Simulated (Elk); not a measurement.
# Cost against accuracy in the optics of InP, part 2 of 2

Aim: to see which settings the spectrum of InP depends on, and what each costs. The cell comes from an older database entry, whose edges can differ from later determinations, mostly by under a per cent.

Elk 11.2.3 (patched build); DFT, PBE, all-electron APW+lo, Dirac cores, scalar-relativistic bands, independent-particle optical response without local fields.

So far. Step 10 (Scissors of 3 eV): ε∞ goes from 12.8 to 6.96, at about the same cost with the bands' step included (this step alone took 1.4 s, against 1.4 s).

The database entry behind the starting cell differs from later determinations by our own check (0.1 to 0.3 % short, probably kX units), so it need not match the best structure at ambient conditions.

## 11. RPA with local fields

The induced potential is part of this response.

This step: DFT, PBE, all-electron APW+lo, Dirac cores, scalar-relativistic bands, RPA, optical limit (Elk 11.2.3 (patched build)).

Input file elk.in:

```
tasks
  320

fxctype
  1

gmaxrf
  2.0

optcomp
  1 1

xctype
  20

nempty
  12

lorbcnd
  .true.

rgkmax
  7.0

swidth
  0.0055124

wplot
  400 100 0
  0.0 0.51449

sppath
  './'

avec
  0.000000000000 5.537842408216 5.537842408216
  5.537842408216 0.000000000000 5.537842408216
  5.537842408216 5.537842408216 0.000000000000

atoms
  2
  'In.in'
  1
  0.000000000000 0.000000000000 0.000000000000   0.000 0.000 0.000
  'P.in'
  1
  0.750000000000 0.750000000000 0.750000000000   0.000 0.000 0.000

ngridk
  10 10 10
```

Launch:

```bash
$ OMP_NUM_THREADS=4 elk
```

Log:

```text
┌─────────────────────────────────┐
│ Elk code version 11.2.3 started │
└─────────────────────────────────┘

Info(readinput): the functional depends on the density's gradient
 muffin-tin radial points multiplied by    2.00000
 (not where nrmtscf is given)

┌────────────────────┐
│ Current task : 320 │
└────────────────────┘
Info(checkmt): changed muffin-tin radius of species 1 (In) from   2.6000 to   2.5707
Info(checkmt): changed muffin-tin radius of species 2 (P) from   2.2000 to   2.1752

Info(tddftlr):
 Dielectric tensor written to EPSILON_TDDFT_ij.OUT
 Inverse written to EPSINV_TDDFT_ij.OUT
 Macroscopic part written to EPSM_TDDFT_ij.OUT
 for components
  i = 1, j = 1

 Faraday angle parameters Δδ and Δβ written to FARADAY.OUT
 MOKE Kerr angle written to KERR_TDDFT.OUT
 Magnetic linear dichroism (MLD) spectrum written to MLD.OUT

 Note that the q-vector is zero and therefore the head of the
 tensor is a 3 × 3 matrix and the wings are 3 × ngrf matrices

┌──────────────────┐
│ Elk code stopped │
└──────────────────┘
```

Elapsed: 3.9 min, on 4 threads of Arm Neoverse V1, shared host; peak memory 0.13 GiB; 15 min of CPU time.

Numbers from this step:

- electronic dielectric constant ε∞, mean over x, y and z (by symmetry where fewer were run): 11.72

The runs together. Im ε against photon energy; read off at these points:

```csv
photon energy (eV),base run,RPA with local fields
0.000,0,-
0.250,0.407,0.399
0.500,1.66,1.64
0.750,4.33,4.33
1.000,1.38,1.35
1.250,1.26,1.19
1.500,3.19,3.02
1.610,4.79,4.59
1.750,3.44,3.29
2.000,3.58,3.26
2.250,8.92,8.21
2.415,9.71,9.06
2.500,8.91,8.37
2.750,7.85,7.10
3.000,9.74,8.68
3.250,10.5,9.38
3.290,10.8,9.60
3.500,8.73,7.68
3.750,9.49,7.75
4.000,17.7,13.2
4.200,24.6,19.6
4.250,24.0,20.1
4.500,11.9,10.6
4.750,12.0,9.20
5.000,16.8,13.5
5.075,16.2,14.0
5.250,10.8,10.6
5.500,8.65,7.06
5.750,9.47,8.03
6.000,6.59,5.95
6.250,6.31,5.42
6.500,5.76,5.43
6.750,4.77,4.81
7.000,3.84,4.14
7.250,3.53,3.46
7.500,3.09,3.14
7.750,2.97,3.10
8.000,2.32,2.48
8.250,2.15,2.25
8.500,1.93,2.10
8.750,1.79,2.01
9.000,1.59,1.60
9.250,1.68,1.81
9.500,1.41,1.62
9.750,1.02,1.28
10.000,1.13,1.13
10.250,1.13,1.32
10.500,0.858,1.12
10.750,0.747,0.890
11.000,0.724,0.899
11.250,0.630,0.749
11.500,0.602,0.689
11.750,0.553,0.652
12.000,0.483,0.564
12.250,0.484,0.501
12.500,0.482,0.546
12.750,0.458,0.489
13.000,0.438,0.517
13.250,0.351,0.451
13.500,0.318,0.454
13.750,0.280,0.442
```

ε∞ goes from 12.8 to 11.7, at 13 times the base run's time with the bands' step included (this step alone took 3.9 min, against 1.4 s).

## 12. RPA with local fields with scissors of 0.5 eV

Local fields let the induced charge screen the field inside the cell, which as a rule lowers ε, most along directions where the density is uneven.

Changes to elk.in since step 11:

```diff
@@ -31,2 +31,5 @@
 
+scissor
+  0.018375
+
 sppath
```

Launch:

```bash
$ OMP_NUM_THREADS=4 elk
```

Log:

```text
┌─────────────────────────────────┐
│ Elk code version 11.2.3 started │
└─────────────────────────────────┘

Info(readinput): the functional depends on the density's gradient
 muffin-tin radial points multiplied by    2.00000
 (not where nrmtscf is given)

┌────────────────────┐
│ Current task : 320 │
└────────────────────┘
Info(checkmt): changed muffin-tin radius of species 1 (In) from   2.6000 to   2.5707
Info(checkmt): changed muffin-tin radius of species 2 (P) from   2.2000 to   2.1752

Info(tddftlr):
 Dielectric tensor written to EPSILON_TDDFT_ij.OUT
 Inverse written to EPSINV_TDDFT_ij.OUT
 Macroscopic part written to EPSM_TDDFT_ij.OUT
 for components
  i = 1, j = 1

 Faraday angle parameters Δδ and Δβ written to FARADAY.OUT
 MOKE Kerr angle written to KERR_TDDFT.OUT
 Magnetic linear dichroism (MLD) spectrum written to MLD.OUT

 Note that the q-vector is zero and therefore the head of the
 tensor is a 3 × 3 matrix and the wings are 3 × ngrf matrices

┌──────────────────┐
│ Elk code stopped │
└──────────────────┘
```

Run time: 3.9 min. Hardware: 4 threads; peak memory 0.13 GiB.

This step gave:

| Quantity | Value |
| --- | --- |
| electronic dielectric constant ε∞, mean over x, y and z (by symmetry where fewer were run) | 9.941 |

The runs together. The Im ε by photon energy; read off at these points:

```csv
photon energy (eV),base run,RPA with local fields with scissors of 0.5 eV
0.000,0,-
0.250,0.407,0.101
0.500,1.66,0.243
0.750,4.33,0.548
1.000,1.38,1.74
1.250,1.26,4.41
1.500,3.19,1.41
1.610,4.79,1.16
1.750,3.44,1.24
2.000,3.58,3.06
2.250,8.92,3.34
2.415,9.71,2.71
2.500,8.91,3.30
2.750,7.85,8.25
3.000,9.74,8.41
3.250,10.5,7.14
3.290,10.8,7.11
3.500,8.73,8.73
3.750,9.49,9.42
4.000,17.7,7.74
4.200,24.6,7.55
4.250,24.0,7.80
4.500,11.9,13.2
4.750,12.0,20.2
5.000,16.8,10.6
5.250,10.8,9.24
5.500,8.65,13.5
5.565,9.42,14.1
5.750,9.47,10.7
6.000,6.59,7.10
6.250,6.31,8.07
6.500,5.76,5.99
6.750,4.77,5.46
7.000,3.84,5.46
7.250,3.53,4.85
7.500,3.09,4.18
7.750,2.97,3.49
8.000,2.32,3.17
8.250,2.15,3.13
8.500,1.93,2.50
8.750,1.79,2.27
9.000,1.59,2.12
9.250,1.68,2.03
9.500,1.41,1.62
9.750,1.02,1.83
10.000,1.13,1.64
10.250,1.13,1.30
10.500,0.858,1.14
10.750,0.747,1.33
11.000,0.724,1.13
11.250,0.630,0.901
11.500,0.602,0.910
11.750,0.553,0.759
12.000,0.483,0.698
12.250,0.484,0.660
12.500,0.482,0.572
12.750,0.458,0.508
13.000,0.438,0.554
13.250,0.351,0.496
13.500,0.318,0.524
13.750,0.280,0.458
```

ε∞ goes from 12.8 to 9.94, at 13 times the base run's time with the bands' step included (this step alone took 3.9 min, against 1.4 s). Kernel and scissors change together here, so their effects are mixed.

## 13. RPA with local fields with scissors of 1 eV

Changes to elk.in since step 12:

```diff
@@ -32,3 +32,3 @@
 scissor
-  0.018375
+  0.036749
```

Launch:

```bash
$ OMP_NUM_THREADS=4 elk
```

Log:

```text
┌─────────────────────────────────┐
│ Elk code version 11.2.3 started │
└─────────────────────────────────┘

Info(readinput): the functional depends on the density's gradient
 muffin-tin radial points multiplied by    2.00000
 (not where nrmtscf is given)

┌────────────────────┐
│ Current task : 320 │
└────────────────────┘
Info(checkmt): changed muffin-tin radius of species 1 (In) from   2.6000 to   2.5707
Info(checkmt): changed muffin-tin radius of species 2 (P) from   2.2000 to   2.1752

Info(tddftlr):
 Dielectric tensor written to EPSILON_TDDFT_ij.OUT
 Inverse written to EPSINV_TDDFT_ij.OUT
 Macroscopic part written to EPSM_TDDFT_ij.OUT
 for components
  i = 1, j = 1

 Faraday angle parameters Δδ and Δβ written to FARADAY.OUT
 MOKE Kerr angle written to KERR_TDDFT.OUT
 Magnetic linear dichroism (MLD) spectrum written to MLD.OUT

 Note that the q-vector is zero and therefore the head of the
 tensor is a 3 × 3 matrix and the wings are 3 × ngrf matrices

┌──────────────────┐
│ Elk code stopped │
└──────────────────┘
```

Run time: 3.8 min. Hardware: 4 threads; peak memory 0.13 GiB.

Read-outs, printed or worked out from the files:

* electronic dielectric constant ε∞, mean over x, y and z (by symmetry where fewer were run): 8.824
* main peak of Im epsilon, first axis: 5.246 eV

The runs together. The Im ε by photon energy; read off at these points:

```csv
photon energy (eV),base run,RPA with local fields with scissors of 1 eV
0.00,0,-
0.50,1.66,0.101
1.00,1.38,0.301
1.50,3.19,1.78
1.61,4.79,3.43
2.00,3.58,1.44
2.42,9.70,2.09
2.50,8.91,3.09
3.00,9.74,3.32
3.29,10.8,8.41
3.50,8.73,8.46
4.00,17.7,8.75
4.20,24.6,9.16
4.50,11.9,7.77
5.00,16.8,13.2
5.25,10.8,20.3
5.50,8.65,10.6
6.00,6.59,13.6
6.09,6.40,14.2
6.50,5.76,7.13
7.00,3.84,6.01
7.50,3.09,5.50
8.00,2.32,4.21
8.50,1.93,3.19
9.00,1.59,2.52
9.50,1.41,2.14
10.00,1.13,1.64
10.50,0.858,1.66
11.00,0.724,1.16
11.50,0.602,1.14
12.00,0.483,0.921
12.50,0.482,0.707
13.00,0.438,0.579
13.50,0.318,0.561
```

ε∞ goes from 12.8 to 8.82, at 13 times the base run's time with the bands' step included (this step alone took 3.8 min, against 1.4 s). Kernel and scissors change together here, so their effects are mixed.

## 14. Cost and result

Times include the step that made the bands; memory is that of the last step alone.

Times are for 4 threads of Arm Neoverse V1, shared host. The runs compared:

```csv
no.,run,"electronic dielectric constant ε∞, mean over x, y and z (by symmetry where fewer were run)",time,memory (GiB)
1,independent particles,12.81,19 s,0.04
2,scissors of 0.25 eV,11.71,19 s,0.04
3,scissors of 0.5 eV,10.87,19 s,0.04
4,scissors of 0.75 eV,10.19,19 s,0.04
5,scissors of 1 eV,9.627,19 s,0.04
6,scissors of 1.5 eV,8.719,19 s,0.04
7,scissors of 2 eV,8.011,19 s,0.04
8,scissors of 3 eV,6.957,19 s,0.04
9,RPA with local fields,11.72,4.2 min,0.13
10,RPA with local fields with scissors of 0.5 eV,9.941,4.2 min,0.13
11,RPA with local fields with scissors of 1 eV,8.824,4.1 min,0.13
```

## 15. Outcome

```yaml
electronic_dielectric_constant_eps_infinity_mean_over_x_y_and_z_by_symmetry_where_fewer_were_run_independent_particles: 12.8
```

What this shows: ε∞ moves most in “scissors of 3 eV” (-46 %), “scissors of 2 eV” (-37 %) and “scissors of 1.5 eV” (-32 %). On the mesh the gap is 0.71 eV and the least direct gap 0.71 eV. Across the runs of step 14 the electronic dielectric constant ε∞, mean over x, y and z (by symmetry where fewer were run) runs from 6.96 (scissors of 3 eV) to 12.8 (independent particles), while the wall time spans a factor of 13. In the base spectrum excitons and phonon-assisted transitions are missing, and so are local fields; PBE gaps are as a rule too small, which pulls the onset down and ε∞ up. Spin-orbit coupling is left out although heavy atoms are present. In the base run the sum runs over mesh points 0.19 Å⁻¹ apart with no interpolation, so peaks are partly noise of the mesh; over so small a direct gap single mesh points weigh heavily, so ε∞, n and their changes from run to run can be far off.

[Machine, clock and banner lines and Python warnings are left out of the logs.]

[Logs are printed without paths, hosts, clocks, repeated set-up lines and the standing remarks that a program may print on its own settings, such as how far it seeks lower states.]

[Hosts, paths, dates, database ids (printed as entryN), source tags and the programs' standing remarks are cut or masked in the printed files.]
